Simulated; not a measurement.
# Collinear magnetic orders of NaGdO2, part 2 of 2

A self-consistent run ends on one state, which hangs on the start. Several orders of NaGdO2 are therefore started and their energies compared.

Plane-wave spin-polarised DFT; first run at LDA with U = 6 eV on Gd f; each input names its own settings.

So far. Step 3 (Order 2, typed as antiferro +−): The run ends antiferromagnetic, with moments up to 6.85 μB, 0.468 meV an atom below the first run in free energy. Step 4 (Start 3: antiferro q=(0,1/2,0) +−+−): The run ends antiferromagnetic, with moments up to 6.85 μB, 0.212 meV an atom below the first run in free energy.

## 5. Order 4, typed as antiferro q=(0,0,1/2) +−+−

Level of this step: LDA with U = 6 eV on Gd f; plane-wave spin-polarised DFT, collinear, default PAW files, self-consistent single point.

The density is converged from the given moments; the state reached depends on that start.

The cell is doubled to 16 atoms to hold this order.

This run holds the same structure in another cell (b 12.414 → 6.207 Å, c 6.207 → 12.414 Å).

input.yaml

```yaml
crystal:
  lattice:
    - [-2.33035, 2.33035, 5.25955]
    - [2.33035, -2.33035, 5.25955]
    - [4.6607, 4.6607, -10.5191]
  atoms:
    - { symbol: Na, position: [0.5, 0.5, 0.0] }
    - { symbol: Na, position: [0.5, 0.5, 0.5] }
    - { symbol: Na, position: [0.25, 0.75, 0.25] }
    - { symbol: Na, position: [0.25, 0.75, 0.75] }
    - { symbol: Gd, position: [0.0, 0.0, 0.0], spin: 7.0 }
    - { symbol: Gd, position: [0.0, 0.0, 0.5], spin: -7.0 }
    - { symbol: Gd, position: [0.75, 0.25, 0.25], spin: 7.0 }
    - { symbol: Gd, position: [0.75, 0.25, 0.75], spin: -7.0 }
    - { symbol: O, position: [0.219, 0.219, 0.0] }
    - { symbol: O, position: [0.219, 0.219, 0.5] }
    - { symbol: O, position: [0.969, 0.469, 0.25] }
    - { symbol: O, position: [0.969, 0.469, 0.75] }
    - { symbol: O, position: [0.531, 0.031, 0.25] }
    - { symbol: O, position: [0.531, 0.031, 0.75] }
    - { symbol: O, position: [0.781, 0.781, 0.0] }
    - { symbol: O, position: [0.781, 0.781, 0.5] }
magnetization:
  spin_polarized: true
kpoints:
  mp_grid: { grid: [8, 8, 4] }
hamiltonian:
  xc: lda
  hubbard:
    sites: [{ species: Gd, l: f, u_eff: 6.0 }]
    projectors: ortho-atomic
scf:
  occupations: { method: fermi_dirac, width: 0.05 }
  lower_state_search: "off"
checkpoint:
  write: ground.run
  compress: false
  write_wavefunctions: false
  write_every: 100000
```

Command:

```sh
dft run input.yaml --threads 8 --pin off --max-ram 15360MiB --backend cpu --events-out ev --progress --plain --runs-dir out
```

Numbers of over 12 decimals in the logs are rounded to 6 here.

Log:

```text
[...]
Crystal: 16 atoms, lattice volume = 228.497 Å³
Basis set: ecut = 420 eV, 4437 PW (Γ)
Bands: 111, of which v1, the nominal top of the filled ones, is band 78 counted from 1 (77 counted from 0)
Symmetry: 4 space group operations
[...]
k-points: 86 of 256
[...]
Starting moments: Σ|m| = 28 μB on 4 of 16 sites
[...]
Free energy (F): -46839.370905 eV
[...]
Internal energy: -46839.370905 eV  (E = F + TS)
E sigma→0 (E₀):  -46839.370905 eV
Fermi energy:    9.928652 eV
[...]
Occupation matrices written to <dir>
[key lines of the parts left out:]
SCF converged after 13 iterations
Magnetization: 0.0000 μB (78.0000 up, 78.0000 down)
```

Run time: 33 s. Hardware: 8 threads of Arm Neoverse V1, shared host; peak memory 3.8 GiB.

The run ends antiferromagnetic, with moments up to 6.85 μB, 0.425 meV an atom below the first run in free energy.

## 6. Run 5 (antiferro q=(1/2,1/2,1/2) +−+−)

A self-consistent run from these starting moments shows which magnetic state they lead to.

The cell is doubled to 16 atoms to hold this order.

This run holds the same structure in another cell (a 6.207 → 12.414 Å, b 6.207 → 10.519 Å, c 12.414 → 4.661 Å, α 135.9 → 90.0°, β 135.9 → 67.9°, γ 64.1 → 32.1°).

input.yaml, the sections that differ from step 5:

```yaml
crystal:
  lattice:
    - [-4.6607, 4.6607, 10.5191]
    - [0.0, 0.0, 10.5191]
    - [0.0, 4.6607, 0.0]
  atoms:
    - { symbol: Na, position: [0.0, 0.5, 0.0] }
    - { symbol: Na, position: [0.5, 0.5, 0.0] }
    - { symbol: Na, position: [0.5, 0.75, 0.5] }
    - { symbol: Na, position: [0.0, 0.75, 0.5] }
    - { symbol: Gd, position: [0.0, 0.0, 0.0], spin: 7.0 }
    - { symbol: Gd, position: [0.5, 0.0, 0.0], spin: -7.0 }
    - { symbol: Gd, position: [0.0, 0.25, 0.5], spin: 7.0 }
    - { symbol: Gd, position: [0.5, 0.25, 0.5], spin: -7.0 }
    - { symbol: O, position: [0.0, 0.219, 0.0] }
    - { symbol: O, position: [0.5, 0.219, 0.0] }
    - { symbol: O, position: [0.0, 0.469, 0.5] }
    - { symbol: O, position: [0.5, 0.469, 0.5] }
    - { symbol: O, position: [0.0, 0.031, 0.5] }
    - { symbol: O, position: [0.5, 0.031, 0.5] }
    - { symbol: O, position: [0.0, 0.781, 0.0] }
    - { symbol: O, position: [0.5, 0.781, 0.0] }
kpoints:
  mp_grid: { grid: [4, 8, 8] }
# magnetization, hamiltonian, scf, checkpoint: as in step 5
```

Log:

```text
[...]
Free energy (F): -46839.367891 eV
[...]
Internal energy: -46839.367891 eV  (E = F + TS)
E sigma→0 (E₀):  -46839.367891 eV
Fermi energy:    9.957939 eV
[...]
Occupation matrices written to <dir>
[key lines of the parts left out:]
SCF converged after 13 iterations
Magnetization: 0.0000 μB (78.0000 up, 78.0000 down)
```

Elapsed: 24 s, on 8 threads; peak memory 3.1 GiB.

The run ends antiferromagnetic, with moments up to 6.85 μB, 0.237 meV an atom below the first run in free energy.

## 7. Energies of the orders

Lowest of the starts tried; no proof of the ground state. Ranking, by row:

```tsv
typed order	final state	order kept	energy over the lowest (meV an atom)	energy (meV a magnetic atom)	largest moment (μB)	net moment (μB a cell)	atoms
antiferro +-	antiferromagnetic	yes	0	0	6.845	0	8
antiferro q=(0,0,1/2) +-+-	antiferromagnetic	yes	0.043	0.171	6.848	0	16
antiferro q=(1/2,1/2,1/2) +-+-	antiferromagnetic	yes	0.231	0.924	6.846	0	16
antiferro q=(0,1/2,0) +-+-	antiferromagnetic	yes	0.256	1.024	6.847	0	16
ferro ++	ferromagnetic	yes	0.468	1.87	6.847	14	8
```

## 8. Do the couplings give these energies?

Couplings from a run on the lowest state (constrained moments), the nearest shells, then any above a tenth of the largest J:

```tsv
pair	distance (Å)	mean J (meV)	range within the shell (meV)
Gd–Gd	3.51	-0.224	0
Gd–Gd	4.66	-0.0815	0
Gd–Gd	5.84	5.3e-4	0
Gd–Gd	6.21	-0.00104	0
Gd–Gd	6.59	5.2e-4	0
Gd–Gd	7.47	0.00234	0
Gd–Gd	8.23	1.5e-4	0
Gd–Gd	8.80	3.0e-5	0
```

With E = −Σ J e·e over ordered pairs, summed pair by pair out to 11.53 Å, the orders cost (meV a magnetic atom):

```tsv
typed order	self-consistent	from the couplings
antiferro +-	0.0	0.0
antiferro q=(0,0,1/2) +-+-	0.2	0.2
antiferro q=(1/2,1/2,1/2) +-+-	0.9	0.9
antiferro q=(0,1/2,0) +-+-	1.0	1.0
ferro ++	1.9	1.8
```

## 9. Outcome

```yaml
lowest_state_found: antiferromagnetic (typed antiferro +−)
largest_site_moment_in_that_state: 6.85 μB
net_moment_a_cell_in_that_state: 0 μB
next_state: antiferromagnetic, 0.171 meV a magnetic atom higher
```

What this shows: Of the runs that finished, the antiferromagnetic state from the start «antiferro +−» lies lowest, with moments up to 6.85 μB, 0.17 meV a magnetic atom below the next, another antiferromagnetic state. The two lowest states lie so close that the mesh, the functional or spin–orbit coupling could swap them. The moments on Gd change by no more than 1 % between the orders, so they keep their size. A coupling run on the lowest state with moments reads a negative rotation (-0.19 meV a cell at q = (0.00, 0.00, 0.25) of its cell, a point of a coarse mesh), so another order, collinear or not, may lie lower; for orders in the ranking the self-consistent energies outweigh this reading. The couplings rank the orders as the self-consistent runs do; the largest miss is 0.110 meV, on an order at 1.87 meV.

What this leaves open: Only 5 distinct collinear end states were compared; further patterns, canted and longer-period orders are not in the ranking. The cell is a database entry; whether it is the phase that this substance takes at low temperature was not checked, so the results belong to this structure alone. The program's own search for lower states was off in the run that this rests on. The 4f shell is half filled, so it carries no orbital moment to first order.

[Logs and program files are shortened in this print: banners, set-up blocks, solver, clock and traceback lines can be left out without a mark of their own.]

[Logs are printed without paths, hosts, clocks, repeated set-up lines and the standing remarks that a program may print on its own settings, such as how far it seeks lower states.]

[Hosts, paths, dates, database ids (printed as entryN), source tags and the programs' standing remarks are cut or masked in the printed files.]

[Where a cell is said to come from a database of computed structures, the database is the Materials Project.]
